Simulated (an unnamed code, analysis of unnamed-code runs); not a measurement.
# V_B in BP (F-43m), charge 0

How does the lattice of BP (F-43m) respond to V_B at charge 0, and which states lie at the filling edge? The model is a cell of 54 host atoms with 1 B taken out.

Calculated with the unnamed code; plane-wave PAW DFT, PBE; relaxation and single points of a defect supercell.

**1. Set-up**

The cell holds 53 atoms: 26 B and 27 P. Cell: a = 9.648 Å, b = 9.648 Å, c = 9.648 Å, α = 60.0°, β = 60.0°, γ = 60.0°. It derives from BP (space group F-43m). Nearest the centre at fractional (0.667, 0.333, 0.667): P22 at 1.97 Å, P40 at 1.97 Å, P24 at 1.97 Å, P28 at 1.97 Å, B9 at 3.22 Å, B5 at 3.22 Å, B37 at 3.22 Å, B25 at 3.22 Å.

Known beforehand: the electronic dielectric constant, 9.31, and the static one, 9.42, computed on the host (DFPT, PBEsol, on the r2SCAN cell), and a cell off the functional's own equilibrium shifts the ionic part.

The cell's shortest repeat is 9.6 Å.

Spin is on, and the cell's moment is fixed at 3 μB.

**2. Relaxation, PBE**

Random displacements of about 0.05 Å break the site symmetry at the start, so that the relaxation can reach a distorted minimum if there is one. Forces are taken at the zone centre alone. The moment is locked at 3 μB to get this spin state; other moments, where tried, are runs of their own.

q0_M3.relax_smeared/input.yaml reads:

```yaml
crystal:
  lattice:
    - [0.0, 6.82214757, 6.82214757]
    - [6.82214757, 0.0, 6.82214757]
    - [6.82214757, 6.82214757, 0.0]
  atoms:
    - { symbol: B, position: [0.0, 0.0, 0.0] }
    - { symbol: P, position: [0.25, 0.25, 0.25] }
    - { symbol: B, position: [0.0, 0.0, 0.33333333] }
    - { symbol: P, position: [0.25, 0.25, 0.58333333] }
    - { symbol: B, position: [0.0, 0.0, 0.66666667] }
    - { symbol: P, position: [0.25, 0.25, 0.91666667] }
    - { symbol: B, position: [0.0, 0.33333333, 0.0] }
    - { symbol: P, position: [0.25, 0.58333333, 0.25] }
    - { symbol: B, position: [0.0, 0.33333333, 0.33333333] }
    - { symbol: P, position: [0.25, 0.58333333, 0.58333333] }
    - { symbol: B, position: [0.0, 0.33333333, 0.66666667] }
    - { symbol: P, position: [0.25, 0.58333333, 0.91666667] }
    - { symbol: B, position: [0.0, 0.66666667, 0.0] }
    - { symbol: P, position: [0.25, 0.91666667, 0.25] }
    - { symbol: B, position: [0.0, 0.66666667, 0.33333333] }
    - { symbol: P, position: [0.25, 0.91666667, 0.58333333] }
    - { symbol: B, position: [0.0, 0.66666667, 0.66666667] }
    - { symbol: P, position: [0.25, 0.91666667, 0.91666667] }
    - { symbol: B, position: [0.33333333, 0.0, 0.0] }
    - { symbol: P, position: [0.58333333, 0.25, 0.25] }
    - { symbol: B, position: [0.33333333, 0.0, 0.33333333] }
    - { symbol: P, position: [0.58333333, 0.25, 0.58333333] }
    - { symbol: B, position: [0.33333333, 0.0, 0.66666667] }
    - { symbol: P, position: [0.58333333, 0.25, 0.91666667] }
    - { symbol: B, position: [0.33333333, 0.33333333, 0.0] }
    - { symbol: P, position: [0.58333333, 0.58333333, 0.25] }
    - { symbol: B, position: [0.33333333, 0.33333333, 0.33333333] }
    - { symbol: P, position: [0.58333333, 0.58333333, 0.58333333] }
    - { symbol: B, position: [0.33333333, 0.33333333, 0.66666667] }
    - { symbol: P, position: [0.58333333, 0.58333333, 0.91666667] }
    - { symbol: B, position: [0.33333333, 0.66666667, 0.0] }
    - { symbol: P, position: [0.58333333, 0.91666667, 0.25] }
    - { symbol: B, position: [0.33333333, 0.66666667, 0.33333333] }
    - { symbol: P, position: [0.58333333, 0.91666667, 0.58333333] }
    - { symbol: B, position: [0.33333333, 0.66666667, 0.66666667] }
    - { symbol: P, position: [0.58333333, 0.91666667, 0.91666667] }
    - { symbol: B, position: [0.66666667, 0.0, 0.0] }
    - { symbol: P, position: [0.91666667, 0.25, 0.25] }
    - { symbol: B, position: [0.66666667, 0.0, 0.33333333] }
    - { symbol: P, position: [0.91666667, 0.25, 0.58333333] }
    - { symbol: B, position: [0.66666667, 0.0, 0.66666667] }
    - { symbol: P, position: [0.91666667, 0.25, 0.91666667] }
    - { symbol: B, position: [0.66666667, 0.33333333, 0.0] }
    - { symbol: P, position: [0.91666667, 0.58333333, 0.25] }
    - { symbol: B, position: [0.66666667, 0.33333333, 0.33333333] }
    - { symbol: P, position: [0.91666667, 0.58333333, 0.58333333] }
    - { symbol: P, position: [0.91666667, 0.58333333, 0.91666667] }
    - { symbol: B, position: [0.66666667, 0.66666667, 0.0] }
    - { symbol: P, position: [0.91666667, 0.91666667, 0.25] }
    - { symbol: B, position: [0.66666667, 0.66666667, 0.33333333] }
    - { symbol: P, position: [0.91666667, 0.91666667, 0.58333333] }
    - { symbol: B, position: [0.66666667, 0.66666667, 0.66666667] }
    - { symbol: P, position: [0.91666667, 0.91666667, 0.91666667] }
  host:
    repeats: [3, 3, 3]
    atoms:
      - { symbol: B, position: [0.0, 0.0, 0.0] }
      - { symbol: P, position: [0.75, 0.75, 0.75] }
basis:
  ecutwfc: 420
  xc_grid: 2
hamiltonian:
  xc: pbe
  pseudopotentials: { kind: paw, paw: { folder: soft_1 } }
kpoints:
  mp_grid: { grid: [1, 1, 1] }
magnetization:
  spin_polarized: true
  initial_magnetization: 3
  spin_locking: { lock_magnetization: hard }
scf:
  occupations: { method: fermi_dirac, width: 0.01 }
  max_iter: 100
output:
  forces: true
  charged_corrections:
    epsilon: 9.31
    static_epsilon: 9.42
    defect_position: [0.666667, 0.333333, 0.666667]
relax:
  f_tol: 0.01
  max_steps: 80
  random_displacement: { amplitude: 0.05, seed: 2557 }
checkpoint:
  write: "../q0_M3.relax_smeared.run"
  compress: false
  write_wavefunctions: true
  write_every: 100000
```

On the command line:

```sh
$ dft run input.yaml --threads 4 --pin off --max-ram 7536MiB --backend cpu --events-out ev --progress --plain --runs-dir out
```

Numbers of over 12 decimals in the logs are rounded to 6 here.

The log of the run:

```text
[... repeated set-up lines and file paths are left out, and long positions are rounded to six places ...]
Engine: dft, aarch64-unknown-linux-gnu
Pseudopotentials: kind: paw
Pseudopotential: B, paw, valence charge 3, recommended cutoff 420 eV (normal), soft_1/B.paw
Pseudopotential: P, paw, valence charge 5, recommended cutoff 420 eV (normal), soft_1/P.paw
Functional definition: PBE
  parameter kappa = 0.804
  parameter beta = 0.066725
  exchange = pbe_x(kappa = kappa, mu = beta*pi^2/3)
  correlation = pbe_c(beta = beta)
Crystal: 53 atoms, lattice volume = 635.029 Å³
Basis set: ecut = 420 eV, 12339 PW (Γ), exchange–correlation on 144×144×144 points (8 copies of the dense FFT grid, shifted against one another)
Bands: 161, of which v1, the nominal top of the filled ones, is band 107 counted from 1 (106 counted from 0)
Symmetry: 1 space group operations
k-points: 1
Non-local potential: B, projectors of the file, l = 0: 2, l = 1: 2, l = 2: 1
Non-local potential: P, projectors of the file, l = 0: 2, l = 1: 2, l = 2: 1
PAW form: soft (Blöchl's): semilocal exchange-correlation on the pseudo side does not see the compensation charge
PAW one-centre angular grid: B, 110 points (default); XC on 64 Gauss nodes
PAW one-centre angular grid: P, 110 points (default); XC on 64 Gauss nodes
Initial density: superposition of atomic densities (chi_scale 0.1, normalization cell)
Starting moments: Σ|m| = 3 μB on 53 of 53 sites
Initial wavefunctions: pseudopotential atomic-orbital guess
Functional: x = pbe(κ = 0.804, μ = 0.219515), c = pbe(β = 0.066725)
SCF iter   1: F=—  HF=-24479.161124 eV  |F-HF|=—  |Δ(HF+E_count)|=         —  Δρ=4.75e-2 (↑4.64e-2 ↓4.75e-2)  dr2=6.40e1  dr2_m=2.21e-1  M=3.000 μB ∫|m|=3.002 μB  β_m=0.30  ethr=3.10e-3  ⟨swp⟩=8.0  Hψ=1632  notcnv=0  defer=6
preconditioner: auto → Resta (q_TF=auto, 2.274 Å⁻¹)  ε∞=5.4  [insulator: Δε(μ)=0.544 eV  Ē_g=10.270 eV  σ=0.010 eV  W_gap=1.00  n_scr=136 (ndim 8)  ℏωp=21.5 eV  f_vac=0.000  D(μ)=0.00/eV (n_scr^D=0)  ε∞_Penn≈5.4]
spin=Collinear: Resta preconditioning applied to the charge; magnetization (m = ρ↑ − ρ↓) channel mixes plain (no charge-response kernel on spin).
SCF iter   2: F=—  HF=-24467.416840 eV  |F-HF|=—  |Δ(HF+E_count)|=    1.17e1  Δρ=3.14e-2 (↑3.12e-2 ↓3.14e-2)  dr2=2.64e1  dr2_m=1.23e-1  M=3.000 μB ∫|m|=3.005 μB  β_m=0.56  ethr=3.10e-3  ⟨swp⟩=2.0  Hψ=546  notcnv=0  defer=94
SCF iter   3: F=—  HF=-24459.632256 eV  |F-HF|=—  |Δ(HF+E_count)|=    7.78e0  Δρ=6.36e-3 (↑6.36e-3 ↓6.16e-3)  dr2=1.07e0  dr2_m=4.00e-3  M=3.000 μB ∫|m|=3.066 μB  β_m=0.72  ethr=3.10e-3  ⟨swp⟩=3.0  Hψ=460  notcnv=0  defer=94
SCF iter   4: F=—  HF=-24459.540332 eV  |F-HF|=—  |Δ(HF+E_count)|=   9.19e-2  Δρ=1.25e-3 (↑1.25e-3 ↓1.23e-3)  dr2=4.78e-2  dr2_m=8.36e-5  M=3.000 μB ∫|m|=3.108 μB  β_m=0.79  ethr=5.01e-4  ⟨swp⟩=3.0  Hψ=600  notcnv=0  defer=94
SCF iter   5: F=—  HF=-24459.571013 eV  |F-HF|=—  |Δ(HF+E_count)|=   3.07e-2  Δρ=4.62e-4 (↑4.62e-4 ↓4.58e-4)  dr2=4.28e-3  dr2_m=1.19e-5  M=3.000 μB ∫|m|=3.118 μB  β_m=0.90  ethr=2.25e-5  ⟨swp⟩=3.0  Hψ=402  notcnv=0  defer=94
SCF iter   6: F=—  HF=-24459.577918 eV  |F-HF|=—  |Δ(HF+E_count)|=   6.90e-3  Δρ=7.93e-5 (↑7.93e-5 ↓7.42e-5)  dr2=1.14e-4  dr2_m=1.43e-6  M=3.000 μB ∫|m|=3.122 μB  β_m=0.92  ethr=2.01e-6  ⟨swp⟩=2.0  Hψ=456  notcnv=0  defer=94
SCF iter   7: F=—  HF=-24459.578427 eV  |F-HF|=—  |Δ(HF+E_count)|=   5.10e-4  Δρ=1.68e-5 (↑1.68e-5 ↓1.64e-5)  dr2=8.42e-6  dr2_m=1.34e-7  M=3.000 μB ∫|m|=3.122 μB  β_m=0.90  ethr=5.37e-8  ⟨swp⟩=2.0  Hψ=441  notcnv=0  defer=94
SCF iter   8: F=-24459.578432 eV  HF=-24459.578432 eV  |F-HF|=4.71e-7  |Δ(HF+E_count)|=   4.45e-6  Δρ=4.26e-6 (↑4.26e-6 ↓3.93e-6)  dr2=4.13e-7  dr2_m=1.46e-8  M=3.000 μB ∫|m|=3.121 μB  ethr=1.17e-9  ⟨swp⟩=4.5  Hψ=884  notcnv=0
SCF 1 converged in 8 iterations: F = -24459.578432 eV  dr2 = 4.13e-7
  greatest PAW one-centre occupation: 0.788 electrons in one spin orbital (limit 2), on the P atom at site 23 (counted from 0), in its partial waves of l = 0
relax step   1: F+E_penalty+E_count = -24459.57843208 eV  Δ(F+E_penalty+E_count) = +0.000e0 eV  max|allowed force component| = 1.551e0 eV/Å  Δτ_max = 0.0000 Å  (8 SCF iters, dr2 threshold 2.50e-6 eV, accepted)
[... the SCF cycles and remarks between the steps are left out from here to the last step ...]
relax step   2: F+E_penalty+E_count = -24460.92579124 eV  Δ(F+E_penalty+E_count) = -1.347e0 eV  max|allowed force component| = 9.418e-1 eV/Å  Δτ_max = 0.1703 Å  (6 SCF iters, dr2 threshold 1.00e-4 eV, accepted)
relax step   3: F+E_penalty+E_count = -24461.27311084 eV  Δ(F+E_penalty+E_count) = -3.473e-1 eV  max|allowed force component| = 6.590e-2 eV/Å  Δτ_max = 0.0659 Å  (6 SCF iters, dr2 threshold 5.54e-5 eV, accepted)
relax step   4: F+E_penalty+E_count = -24461.27601942 eV  Δ(F+E_penalty+E_count) = -2.909e-3 eV  max|allowed force component| = 1.007e-2 eV/Å  Δτ_max = 0.0218 Å  (6 SCF iters, dr2 threshold 2.71e-7 eV, accepted)
SCF iter   1: F=—  HF=-24461.275686 eV  |F-HF|=—  |Δ(HF+E_count)|=         —  Δρ=5.19e-5 (↑5.19e-5 ↓4.31e-5)  dr2=5.51e-5  dr2_m=4.20e-6  M=3.000 μB ∫|m|=3.118 μB  β_m=0.30  ethr=3.30e-7  ⟨swp⟩=4.5  Hψ=759  notcnv=0  defer=94
SCF iter   2: F=—  HF=-24461.276076 eV  |F-HF|=—  |Δ(HF+E_count)|=   3.90e-4  Δρ=3.68e-5 (↑3.68e-5 ↓3.03e-5)  dr2=2.13e-5  dr2_m=2.32e-6  M=3.000 μB ∫|m|=3.118 μB  β_m=0.58  ethr=2.59e-8  ⟨swp⟩=1.5  Hψ=373  notcnv=0  defer=94
SCF iter   3: F=—  HF=-24461.276078 eV  |F-HF|=—  |Δ(HF+E_count)|=   2.27e-6  Δρ=7.78e-6 (↑7.78e-6 ↓6.46e-6)  dr2=4.04e-7  dr2_m=1.66e-7  M=3.000 μB ∫|m|=3.118 μB  β_m=0.73  ethr=9.99e-9  ⟨swp⟩=2.0  Hψ=405  notcnv=0  defer=94
iter 4 did not close the SCF: its close was put off for a magnetic moment that had not settled (scf_convergence_deferred on its scf_iter line)
SCF iter   4: F=-24461.276079 eV  HF=-24461.276079 eV  |F-HF|=4.16e-8  |Δ(HF+E_count)|=   6.15e-7  Δρ=2.28e-6 (↑2.28e-6 ↓1.68e-6)  dr2=2.85e-8  dr2_m=1.65e-8  M=3.000 μB ∫|m|=3.118 μB  β_m=0.86  ethr=4.69e-11  ⟨swp⟩=5.5  Hψ=1003  notcnv=0
SCF iter   5: F=-24461.276079 eV  HF=-24461.276079 eV  |F-HF|=6.08e-10  |Δ(HF+E_count)|=   6.05e-8  Δρ=4.68e-7 (↑4.68e-7 ↓4.01e-7)  dr2=2.87e-9  dr2_m=6.43e-10  M=3.000 μB ∫|m|=3.118 μB  ethr=1.34e-11  ⟨swp⟩=2.0  Hψ=914  notcnv=0
SCF 5 converged in 5 iterations: F = -24461.276079 eV  dr2 = 2.87e-9
relax step   5: F+E_penalty+E_count = -24461.27607915 eV  Δ(F+E_penalty+E_count) = -5.973e-5 eV  max|allowed force component| = 5.729e-4 eV/Å  Δτ_max = 0.0030 Å  (5 SCF iters, accepted)
NSCF: frozen V_eff on 1 k-points
the band table was solved once a step of the walk had ended and its energy, with any forces and stress, was formed, with the checks that follow a solve (1886 applications of the Hamiltonian). They found nothing against the state; [...]
SCF converged after 5 iterations
Magnetization: 3.0000 μB (108.0000 up, 105.0000 down)
Absolute magnetization: 3.1220 μB (∫|ρ↑−ρ↓|, with the PAW one-centre terms)
Spin contamination: 0.0127 ħ² per cell (⟨S²⟩ above its minimum at these occupations)
Per-site moments (μB) at R_I (Å): [(-0.000902988, 0.810526), (0.029380, 0.810458), (-0.000902783, 0.810527), [... 50 left out ...]
Free energy (F): -24461.276079 eV
Harris-Foulkes:  -24461.276079 eV  (|F-HF|=6.08e-10)
Internal energy: -24461.276079 eV  (E = F + TS)
E sigma→0 (E₀):  -24461.276079 eV
Fermi energy:    9.890176 (↑ 10.046246, ↓ 9.392254) eV
--- Per-component energies (eV) ---
  E_band       = 568.117351
  E_kinetic    = 3250.028875
  E_local      = -1854.692682  (includes V_loc(G=0)·N_el)
  E_nonlocal   = 1058.173924
  E_hartree    = 539.598904
  E_xc         = -2851.863846
  E_vxc        = -2690.784031  (∫ρ·V_xc dr)
  E_paw        = -17102.434204  (= ΣΔE_a)
  E_vpaw       = -273.806828  (= ΣTr[D̂ρ^β])
  E_aug_tail   = 0.000159  (compensation charges beyond the density's cutoff)
  E_ewald      = -7500.087209
  E_smearing   = -0.000000  (= −TS)
  E_closure    = -0.000000  (closes the sum)
  Σ components = -24461.276079   (vs F -24461.276079, Δ=0.00e0)
--- Forces (eV/Å), atoms counted from 1 ---
  atom   1  B     -0.00001113     0.00018165    -0.00005578
  atom   2  P      0.00020971     0.00001340     0.00004506
  [... 2 atoms left out ...]
  atom   5  B     -0.00027282     0.00024068     0.00005938
  [... 5 atoms left out ...]
  atom  11  B      0.00020492     0.00015430     0.00020753
  [... 10 atoms left out ...]
  atom  22  P      0.00005837    -0.00023788    -0.00049730
  [... 1 atom left out ...]
  atom  24  P      0.00020980     0.00017233    -0.00057275
  atom  25  B     -0.00004947     0.00000859     0.00014158
  [... 2 atoms left out ...]
  atom  28  P      0.00019516    -0.00012426    -0.00016518
  [... 8 atoms left out ...]
  atom  37  B      0.00001966    -0.00024727     0.00038587
  [... 2 atoms left out ...]
  atom  40  P      0.00002119    -0.00008923    -0.00051743
  [... 2 atoms left out ...]
  atom  43  B     -0.00014310    -0.00022189     0.00025018
  [... 8 atoms left out ...]
  atom  52  B      0.00005996     0.00010420     0.00005631
  [... 1 atom left out ...]
  max |Σ_I F_I| component: 6.69e-6 eV/Å
--- Band table (eV) ---
  k-point 0 ↑: bands = ["-6.3820", "-4.5835", "-4.5835", "-4.5834", [... 153 left out ...] "14.6853", "14.6853", "16.7901", "17.0706"]
  k-point 0 ↓: bands = ["-6.3249", "-4.5042", "-4.5042", "-4.5042", [... 153 left out ...] "14.8554", "14.8554", "16.8699", "17.1718"]
--- Relaxed structure (5 steps of the walk, 5 accepted, 0 SCFs on fresh bases) ---
  F+E_penalty+E_count = -24461.27607915 eV   max|allowed force component| = 5.729e-4 eV/Å
  atoms:
    - { symbol: B, position: [4.639211756439665e-5, 0.000170, 0.000148] }
    - { symbol: P, position: [0.249844, 0.250374, 0.249937] }
    [... 2 atoms left out ...]
    - { symbol: B, position: [0.000432, -0.001363, 0.667347] }
    [... 5 atoms left out ...]
    - { symbol: B, position: [0.000436, 0.334118, 0.667348] }
    [... 10 atoms left out ...]
    - { symbol: P, position: [0.575886, 0.242746, 0.575971] }
    [... 1 atom left out ...]
    - { symbol: P, position: [0.575886, 0.242750, 0.939150] }
    - { symbol: B, position: [0.331772, 0.334116, 0.000529] }
    [... 2 atoms left out ...]
    - { symbol: P, position: [0.575882, 0.605940, 0.575969] }
    [... 8 atoms left out ...]
    - { symbol: B, position: [0.667249, -0.001366, 0.000532] }
    [... 2 atoms left out ...]
    - { symbol: P, position: [0.939090, 0.242743, 0.575965] }
    [... 2 atoms left out ...]
    - { symbol: B, position: [0.667250, 0.334117, 0.000533] }
    [... 8 atoms left out ...]
    - { symbol: B, position: [0.667251, 0.667300, 0.667348] }
    [... 1 atom left out ...]
```

It took 44 s on 4 threads of Arm Neoverse N1, shared host; peak memory 0.99 GiB; 2.9 min of CPU time.

The steps of the relaxation:

```tsv
step	energy less that of the first step (eV)	largest force component (eV/Å)
1	0.0000	1.5507
2	-1.3474	0.9418
3	-1.6947	0.0659
4	-1.6976	0.0101
5	-1.6976	0.0006
```

The atoms that moved most (Å, from the sites as typed, ahead of the random displacement, the mean shift of all atoms taken out):

```tsv
atom	dx	dy	dz	length
P40	-0.102	0.102	0.102	0.177
P28	0.102	-0.102	0.102	0.176
P22	-0.102	-0.102	-0.102	0.176
P24	0.102	0.102	-0.102	0.176
B45	-0.007	-0.007	0.008	0.012
B50	-0.008	-0.007	0.007	0.012
B11	0.008	0.007	0.007	0.012
B9	-0.007	-0.008	0.007	0.012
```

The largest force component ends at 0.0006 eV/Å, within the tolerance of 0.01 eV/Å. The energy fell by 1.70 eV, counted from the randomly displaced start.

The atoms nearest to the centre after the run:

```tsv
atom	distance (Å)
P22	2.143
P40	2.146
P24	2.147
P28	2.147
B41	3.223
B45	3.224
B29	3.224
B5	3.225
B37	3.225
B9	3.225
B25	3.226
B50	3.226
B35	3.227
B11	3.227
B43	3.228
B52	3.228
```

[end of part 1 of 2]

[Logs are printed without paths, hosts, clocks, repeated set-up lines and the standing remarks that a program may print on its own settings, such as how far it seeks lower states.]

[Hosts, paths, dates, database ids (printed as entryN), source tags and the programs' standing remarks are cut or masked in the printed files.]

[A defect's name tells the site on which it was built; relaxed atoms can leave that site.]

[For some hosts the program warned that the k-mesh of the response run may be too coarse for force constants and the static dielectric constant; such warnings are not shown here.]
